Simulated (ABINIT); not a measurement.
**Beyond one shot: SnSe2 (P-3m1)**

Wanted: G0W0 and self-consistent gaps of SnSe2 (P-3m1), with the cost of the cycles.

Method: PBE and many-body steps on it, plane waves, in ABINIT 10.8.3.

**What was measured.**

- Gap 1.21 ± 0.04 eV: quasiparticle gap from STS band edges on large flat area; scanning tunneling spectroscopy, log dI/dV edge fit; 77.6 K; bulk crystal (n-type SnSe2 region of partially converted crystal) (“Lateral heterostructures formed by thermally converting n-type SnSe2 to p-type SnSe”, 2018, arxiv:1804.01202).

- Gap 1 eV: indirect gap from optical absorption (approximate); optical absorption; bulk crystal (quoted in “Lateral heterostructures formed by thermally converting n-type SnSe2 to p-type SnSe”, 2018, arxiv:1804.01202).

- Gap 1.207 eV: direct band-edge excitonic transition; piezoreflectance; 300 K; bulk crystal (CVT-grown single crystal) (“Temperature Dependent Excitonic Transition Energy and Enhanced Electron-Phonon Coupling in Layered Ternary SnS2-xSex Semiconductors with Fully Tunable Stoichiometry”, 2021, pmc:8069899).

## 1. The structure

The structure is trigonal, space group P-3m1 (No. 164). Conventional cell: a = 3.811 Å, b = 3.811 Å, c = 6.136 Å, α = 90.00°, β = 90.00°, γ = 120.00°. Sn has 6 Se at 2.68 Å nearest. Nearest to Se lie 3 Sn at 2.68 Å. Farther neighbours and most contacts between anions are not listed.

Coordinates:

```cif
data_structure
_symmetry_space_group_name_H-M 'P-3m1'
_symmetry_Int_Tables_number 164
_cell_length_a 3.8110
_cell_length_b 3.8110
_cell_length_c 6.1360
_cell_angle_alpha 90.000
_cell_angle_beta 90.000
_cell_angle_gamma 120.000
_cell_volume 77.18
loop_
_atom_site_label
_atom_site_type_symbol
_atom_site_symmetry_multiplicity
_atom_site_Wyckoff_symbol
_atom_site_fract_x
_atom_site_fract_y
_atom_site_fract_z
_atom_site_occupancy
Sn1 Sn 1 a 0.00000 0.00000 0.00000 1
Se1 Se 2 d 0.33333 0.66667 0.24900 1
```

The cell and positions come from the Crystallography Open Database and are kept as given unless a step says otherwise.

## 2. Empty states on the mesh, 3×3×2 mesh, 136 bands

This step: ABINIT 10.8.3; DFT, PBE, plane waves, norm-conserving pseudopotentials.

The sums over transitions need many empty states on a uniform mesh; this step solves for them.

run.abi reads:

```
acell 3*1.0 Angstrom
rprim 
  3.810999999987 0.000000000003 0.000000000000
  -1.905499999996 3.300422813810 0.000000000000
  0.000000000000 0.000000000000 6.136000000000
ntypat 2
znucl 50 34
natom 3
typat 1 2 2
xred 
  0.000000000000 0.000000000000 0.000000000000
  0.333333333333 0.666666666667 0.249000000000
  0.666666666667 0.333333333333 0.751000000000
pp_dirpath "pseudos"
pseudos "Sn.upf, Se.upf"
ecut 48
ngkpt 3 3 2
nshiftk 1
shiftk 0 0 0
kptopt 1
chksymbreak 0
iscf -2
irdden 1
istwfk *1
nband 136
nbdbuf 12
tolwfr 1e-09
nstep 60
prtvol 0
indata_prefix "in"
outdata_prefix "out"
tmpdata_prefix "tmp"
```

Command:

```bash
OMP_NUM_THREADS=1 mpirun -n 4 abinit run.abi > log
```

Numbers of over 12 decimals in the logs are rounded to 6 here.

The log of the run:

```text
.Version 10.8.3 of ABINIT. v10.8.2 released Aug 2026.

 Symmetries : space group P-3 m 1 (#164); Bravais hP (primitive hexag.)
[... echo of the input left out ...]
== DATASET  1 ==================================================================
-   mpi_nproc: 4, omp_nthreads: 1 (-1 if OMP is not activated)

--- !DatasetInfo
iteration_state: {dtset: 1, }
dimensions: {natom: 3, nkpt: 6, mband: 136, nsppol: 1, nspinor: 1, nspden: 1, mpw: 8305, }
cutoff_energies: {ecut:  48.0, pawecutdg:  -1.0, }
[...]
2.17060    2.18499    2.21652    2.21652    2.26448    2.29320    2.29320    2.34204
   2.40768    2.40775    2.41363    2.42639    2.44471    2.44539    2.46631    2.47513
 prteigrs : prtvol=0 or 1, do not print more k-points.

== END DATASET(S) ==============================================================
================================================================================

 -outvars: echo values of variables after computation  --------
            nband         136
             nkpt           6
          spgroup         164
 [... the other variables as echoed above ...]

 Calculation completed.
```

Wall time 1.7 min (4 MPI ranks of Arm Neoverse N1, shared host); peak memory 0.44 GiB.

Numbers from this step:

```yaml
gap: 1.100 eV
k_of_the_valence_top: 0, 0, 0
k_of_the_conduction_bottom: 0, 0, 0
least_direct_gap: 1.100 eV
k_points_computed: 6
lowest_point_of_the_top_converged_band_above_the_valence_top: 54.6777 eV
```

On this mesh the gap is 1.100 eV.

The density comes from a self-consistent run that is not shown.

## 3. Screening, 3×3×2 mesh, 124 bands, screening to 108.8 eV

The RPA dielectric matrix is built and inverted for each q.

This step: RPA screening on PBE, plane waves, norm-conserving pseudopotentials.

run.abi, as its differences from that of step 2:

```diff
@@ -21,10 +21,11 @@
 chksymbreak 0
-iscf -2
-irdden 1
 istwfk *1
-nband 136
-nbdbuf 12
-tolwfr 1e-09
-nstep 60
-prtvol 0
+occopt 1
+irdwfk 1
+optdriver 3
+nband 124
+ecuteps 4
+inclvkb 2
+awtr 1
+symchi 1
 indata_prefix "in"
```

The log of the run:

```text
.Version 10.8.3 of ABINIT. v10.8.2 released Aug 2026.

 Symmetries : space group P-3 m 1 (#164); Bravais hP (primitive hexag.)
[... echo of the input left out ...]
== DATASET  1 ==================================================================
-   mpi_nproc: 4, omp_nthreads: 1 (-1 if OMP is not activated)

--- !DatasetInfo
iteration_state: {dtset: 1, }
dimensions: {natom: 3, nkpt: 6, mband: 124, nsppol: 1, nspinor: 1, nspden: 1, mpw: 8305, }
cutoff_energies: {ecut:  48.0, pawecutdg:  -1.0, }
electrons: {nelect:   7.00000000E+01, charge:   0.00000000E+00, occopt:   1.00000000E+00, tsmear:   1.00000000E-02, }

 SCREENING: Calculation of the susceptibility and dielectric matrices

 Based on a program developped by R.W. Godby, V. Olevano, G. Onida, and L. Reining.
 Incorporated in ABINIT by V. Olevano, G.-M. Rignanese, and M. Torrent.
.Using double precision arithmetic ; gwpc =  8

[... cell and pseudopotentials left out ...]
--------------------------------------------------------------------------------

 ==== K-mesh for the wavefunctions ====
 Number of points in the irreducible wedge :     6
[... list of points left out ...]
 Together with 12 symmetry operations and time-reversal symmetry
 yields    18 points in the full Brillouin Zone.

 ==== Q-mesh for the screening function ====
 Number of points in the irreducible wedge :     6
[... list of points left out ...]
 Together with 12 symmetry operations and time-reversal symmetry
 yields    18 points in the full Brillouin Zone.

 setmesh: FFT mesh size selected  =    25x   25x   48
          total number of points  =        30000

 vcoul_init : cutoff-mode = AUXILIARY_FUNCTION
 q-points for optical limit:   1
     1)      0.000010    0.000020    0.000030

- screening: taking advantage of time-reversal symmetry
- Maximum band index for partially occupied states nbvw = 35
- Remaining bands to be divided among processors   nbcw = 89
- Number of bands treated by each node ~22

 Number of electrons calculated from density =   70.0000; Expected =   70.0000
 average of density, n =  0.134403
 r_s =    1.2111
 omega_plasma =   35.3638 [eV]

 calculating chi0 at frequencies [eV] :
  1    0.000000E+00    0.000000E+00
  2    0.000000E+00    3.536384E+01

--------------------------------------------------------------------------------
  q-point number  1        q = ( 0.000000, 0.000000, 0.000000) [r.l.u.]
--------------------------------------------------------------------------------
[... chi0 elements left out ...]
 For q-point:  0.000010 0.000020 0.000030
  dielectric constant =  19.5204
  dielectric constant without local fields =  22.2683

  Average fulfillment of the sum rule on Im[epsilon] for q-point    1 :     35.10  [%]
[... wings left out ...]
  q-point number  2        q = ( 0.333333, 0.000000, 0.000000) [r.l.u.]
--------------------------------------------------------------------------------
[... chi0 elements left out ...]
  Average fulfillment of the sum rule on Im[epsilon] for q-point    2 :     37.88  [%]

 [... 4 further q-points ...]
```

The job ended after 79 s (4 MPI ranks; peak memory 1.2 GiB).

Numbers from this step:

```yaml
eps_infinity_with_local_fields_on_this_mesh_along_the_program_s_q_direction: 19.52
the_same_without_local_fields: 22.27
plasma_frequency: 35.36 eV
plane_waves_in_the_screening_matrix: 197
```

Local fields lower ε∞ by 12 %. On a Γ-centred mesh this coarse the value itself is usually too large, while a short band sum pulls it down.

## 4. G0W0

The self-energy is evaluated for the states that the input lists, and the levels follow from it, in one-shot runs by the linearised quasiparticle equation.

This step: G0W0 on PBE, plane waves, norm-conserving pseudopotentials.

run.abi, as its differences from that of step 3:

```diff
@@ -24,8 +24,15 @@
 irdwfk 1
-optdriver 3
+optdriver 4
 nband 124
+gwcalctyp 0
+ecutsigx 48
+symsigma 1
+nkptgw 1
+kptgw 
+  0.0000000000 0.0000000000 0.0000000000
+bdgw 
+  33 37
 ecuteps 4
-inclvkb 2
-awtr 1
-symchi 1
+irdscr 1
+ppmodel 1
 indata_prefix "in"
```

The log of the run:

```text
.Version 10.8.3 of ABINIT. v10.8.2 released Aug 2026.

 Symmetries : space group P-3 m 1 (#164); Bravais hP (primitive hexag.)
[... echo of the input left out ...]
== DATASET  1 ==================================================================
-   mpi_nproc: 4, omp_nthreads: 1 (-1 if OMP is not activated)

--- !DatasetInfo
iteration_state: {dtset: 1, }
dimensions: {natom: 3, nkpt: 6, mband: 124, nsppol: 1, nspinor: 1, nspden: 1, mpw: 8305, }
cutoff_energies: {ecut:  48.0, pawecutdg:  -1.0, }
electrons: {nelect:   7.00000000E+01, charge:   0.00000000E+00, occopt:   1.00000000E+00, tsmear:   1.00000000E-02, }

 SIGMA: Calculation of the GW corrections

 Based on a program developped by R.W. Godby, V. Olevano, G. Onida, and L. Reining.
 Incorporated in ABINIT by V. Olevano, G.-M. Rignanese, and M. Torrent.
.Using double precision arithmetic ; gwpc =  8

[... cell and pseudopotentials left out ...]
--------------------------------------------------------------------------------

 ==== K-mesh for the wavefunctions ====
 Number of points in the irreducible wedge :     6
[... list of points left out ...]
 Together with 12 symmetry operations and time-reversal symmetry
 yields    18 points in the full Brillouin Zone.

 ==== Q-mesh for screening function ====
 Number of points in the irreducible wedge :     6
[... list of points left out ...]
 Together with 12 symmetry operations and time-reversal symmetry
 yields    18 points in the full Brillouin Zone.

 vcoul_init : cutoff-mode = AUXILIARY_FUNCTION
 q-points for optical limit:   1
     1)      0.000010    0.000020    0.000030
 setmesh: FFT mesh size selected  =    40x   40x   75
          total number of points  =       120000

 Number of electrons calculated from density =   70.0000; Expected =   70.0000
 average of density, n =  0.134403
 r_s =    1.2111
 omega_plasma =   35.3638 [eV]

 === KS Band Gaps ===
  >>>> For spin  1
   Minimum direct gap =   1.0998 [eV], located at k-point      :   0.0000  0.0000  0.0000
   Fundamental gap    =   1.0998 [eV], Top of valence bands at :   0.0000  0.0000  0.0000
                                       Bottom of conduction at :   0.0000  0.0000  0.0000
 SIGMA fundamental parameters:
 PLASMON POLE MODEL  1
 number of plane-waves for SigmaX                 8305
 number of plane-waves for SigmaC and W            197
 number of plane-waves for wavefunctions          8305
 number of bands                                   124
 number of independent spin polarizations            1
 number of spinorial components                      1
 number of k-points in IBZ                           6
 number of q-points in IBZ                           6
 number of symmetry operations                      12
 number of k-points in BZ                           18
 number of q-points in BZ                           18
 number of frequencies for dSigma/dE                 9
 frequency step for dSigma/dE [eV]                0.25
 number of omega for Sigma on real axis              0
 max omega for Sigma on real axis  [eV]           0.00
 zcut for avoiding poles [eV]                     0.10

 EPSILON^-1 parameters (SCR file):
 dimension of the eps^-1 matrix on file            197
 dimension of the eps^-1 matrix used               197
 number of plane-waves for wavefunctions          8305
 number of bands                                   124
 number of q-points in IBZ                           6
 number of frequencies                               2
 number of real frequencies                          1
 number of imag frequencies                          1

 matrix elements of self-energy operator (all in [eV])

 Perturbative Calculation

--- !SelfEnergy_ee
iteration_state: {dtset: 1, }
kpoint     : [   0.000,    0.000,    0.000, ]
spin       : 1
KS_gap     :    1.100
QP_gap     :    1.672
Delta_QP_KS:    0.572
data: !SigmaeeData |
     Band     E0 <VxcDFT>   SigX SigC(E0)      Z dSigC/dE  Sig(E)    E-E0       E
       33   5.249 -14.622 -16.811   2.103   0.789  -0.267 -14.690  -0.068   5.182
       34   5.249 -14.622 -16.811   2.103   0.789  -0.267 -14.690  -0.068   5.182
       35   5.637 -14.683 -16.739   1.985   0.791  -0.264 -14.739  -0.056   5.581
       36   6.737 -13.871 -10.050  -3.183   0.809  -0.236 -13.355   0.516   7.253
       37   8.603 -11.502  -7.047  -4.023   0.813  -0.230 -11.151   0.351   8.954

== END DATASET(S) ==============================================================
================================================================================

 -outvars: echo values of variables after computation  --------
           etotal      0.0000000000E+00
            nband         124
             nkpt           6
          spgroup         164
 [... the other variables as echoed above ...]

 Calculation completed.
```

The job ended after 9.6 s (4 MPI ranks; peak memory 1.1 GiB).

This step gave:

```
G0W0 gap on the points computed              : 1.672 eV
starting gap on the mesh                     : 1.100 eV
k of the valence top                         : 0, 0, 0
k of the conduction bottom                   : 0, 0, 0
Z at the valence top                         : 0.791
Z at the conduction bottom                   : 0.809
least direct G0W0 gap on the computed points : 1.672 eV
```

The gap on the mesh goes from 1.10 eV to 1.67 eV, a correction of +0.57 eV.

## 5. QSGW, cycle 1

This step: QSGW on PBE, plane waves, norm-conserving pseudopotentials.

run.abi, as its differences from that of step 4:

```diff
@@ -26,10 +26,20 @@
 nband 124
-gwcalctyp 0
+gwcalctyp 28
 ecutsigx 48
-symsigma 1
-nkptgw 1
+symsigma 0
+nkptgw 6
 kptgw 
   0.0000000000 0.0000000000 0.0000000000
+  0.3333333333 0.0000000000 0.0000000000
+  0.3333333333 0.3333333333 0.0000000000
+  0.0000000000 0.0000000000 0.5000000000
+  0.3333333333 0.0000000000 0.5000000000
+  0.3333333333 0.3333333333 0.5000000000
 bdgw 
-  33 37
+  30 51
+  30 51
+  30 51
+  30 51
+  30 51
+  30 51
 ecuteps 4
@@ -37,2 +47,3 @@
 ppmodel 1
+rhoqpmix 0.3
 indata_prefix "in"
```

The log of the run:

```text
.Version 10.8.3 of ABINIT. v10.8.2 released Aug 2026.

 Symmetries : space group P-3 m 1 (#164); Bravais hP (primitive hexag.)
[... echo of the input left out ...]
== DATASET  1 ==================================================================
-   mpi_nproc: 4, omp_nthreads: 1 (-1 if OMP is not activated)

--- !DatasetInfo
iteration_state: {dtset: 1, }
dimensions: {natom: 3, nkpt: 6, mband: 124, nsppol: 1, nspinor: 1, nspden: 1, mpw: 8305, }
cutoff_energies: {ecut:  48.0, pawecutdg:  -1.0, }
electrons: {nelect:   7.00000000E+01, charge:   0.00000000E+00, occopt:   1.00000000E+00, tsmear:   1.00000000E-02, }

 SIGMA: Calculation of the GW corrections

 Based on a program developped by R.W. Godby, V. Olevano, G. Onida, and L. Reining.
 Incorporated in ABINIT by V. Olevano, G.-M. Rignanese, and M. Torrent.
.Using double precision arithmetic ; gwpc =  8

[... cell and pseudopotentials left out ...]
--------------------------------------------------------------------------------

 ==== K-mesh for the wavefunctions ====
 Number of points in the irreducible wedge :     6
[... list of points left out ...]
 Together with 12 symmetry operations and time-reversal symmetry
 yields    18 points in the full Brillouin Zone.

 ==== Q-mesh for screening function ====
 Number of points in the irreducible wedge :     6
[... list of points left out ...]
 Together with 12 symmetry operations and time-reversal symmetry
 yields    18 points in the full Brillouin Zone.

 vcoul_init : cutoff-mode = AUXILIARY_FUNCTION
 q-points for optical limit:   1
     1)      0.000010    0.000020    0.000030
 setmesh: FFT mesh size selected  =    40x   40x   75
          total number of points  =       120000

 Number of electrons calculated from density =   70.0000; Expected =   70.0000
[...]
KS_gap     :    1.816
QP_gap     :    2.554
Delta_QP_KS:    0.738
data: !SigmaeeData |
     Band     E_DFT   <VxcDFT>   E(N-1)  <Hhartree>   SigX  SigC[E(N-1)]    Z     dSigC/dE  Sig[E(N)]  DeltaE  E(N)_pert E(N)_diago
[...]
--- !SelfEnergy_ee
iteration_state: {dtset: 1, }
kpoint     : [   0.333,    0.333,    0.500, ]
spin       : 1
KS_gap     :    2.920
QP_gap     :    3.941
Delta_QP_KS:    1.021
data: !SigmaeeData |
     Band     E_DFT   <VxcDFT>   E(N-1)  <Hhartree>   SigX  SigC[E(N-1)]    Z     dSigC/dE  Sig[E(N)]  DeltaE  E(N)_pert E(N)_diago
[...]
50    23.221   -10.958    23.221    34.179    -4.208    -6.284     1.000     0.000   -10.492     0.466    23.687    24.008
       51    23.983   -11.361    23.983    35.344    -4.559    -6.567     1.000     0.000   -11.126     0.236    24.219    24.234

 New Fermi energy :        2.371330E-01 Ha ,    6.452716E+00 eV

 === QP Band Gaps ===
  >>>> For spin  1
   Minimum direct gap =   1.7758 [eV], located at k-point      :   0.0000  0.0000  0.0000
   Fundamental gap    =   1.7758 [eV], Top of valence bands at :   0.0000  0.0000  0.0000
                                       Bottom of conduction at :   0.0000  0.0000  0.0000

 writing QP data on file : out_QPS

 Convergence of QP corrections
 >>>>> For spin  1 <<<<<
.  kptgw no:  1; Maximum DeltaE = (   0.000   0.000) for band index:  9
.  kptgw no:  2; Maximum DeltaE = (  -0.085  -0.000) for band index: 11
.  kptgw no:  3; Maximum DeltaE = (  -0.433   0.000) for band index: 10
.  kptgw no:  4; Maximum DeltaE = (   0.242   0.011) for band index:  7
.  kptgw no:  5; Maximum DeltaE = (  -0.171  -0.000) for band index: 10
.  kptgw no:  6; Maximum DeltaE = (   0.205   0.025) for band index:  7

== END DATASET(S) ==============================================================
================================================================================

 -outvars: echo values of variables after computation  --------
           etotal      0.0000000000E+00
            nband         124
             nkpt           6
          spgroup         164
 [... the other variables as echoed above ...]

 Calculation completed.
```

Run time: 3.2 min. Hardware: 4 MPI ranks; peak memory 2.5 GiB.

Numbers from this step:

| Property | Result |
| --- | --- |
| quasiparticle gap on the mesh | 1.776 eV |
| gap of the density functional on the mesh | 1.100 eV |
| k of the valence top | 0, 0, 0 |
| k of the conduction bottom | 0, 0, 0 |
| Z at the valence top | 1 |
| Z at the conduction bottom | 1 |
| least direct quasiparticle gap on the computed points | 1.776 eV |

Against G0W0 in ABINIT (3×3×2 mesh, 124 bands, screening to 108.8 eV, Godby-Needs plasmon pole), the gap moves by +0.104 eV.

(Continued in part 2 of 3.)

[Paths, hosts, dates, memory and timing lines, banners, echoed tables and standing remarks are left out of the program output.]

[Logs are printed without paths, hosts, clocks, repeated set-up lines and the standing remarks that a program may print on its own settings, such as how far it seeks lower states.]

[Runs of the session that timed out or met a known fault of the program may be left out.]

[Hosts, paths, dates, database ids (printed as entryN), source tags and the programs' standing remarks are cut or masked in the printed files.]

[G0W0 gaps are taken among the corrected bands and points alone; a level outside them can change the order at an edge.]

[Where the unnamed code stands beside ABINIT at settings called matched, ABINIT's density can come from a denser mesh and the files from another edition; pairs whose starting gaps differed by over 0.03 eV were left out, so agreement reads better than it is.]
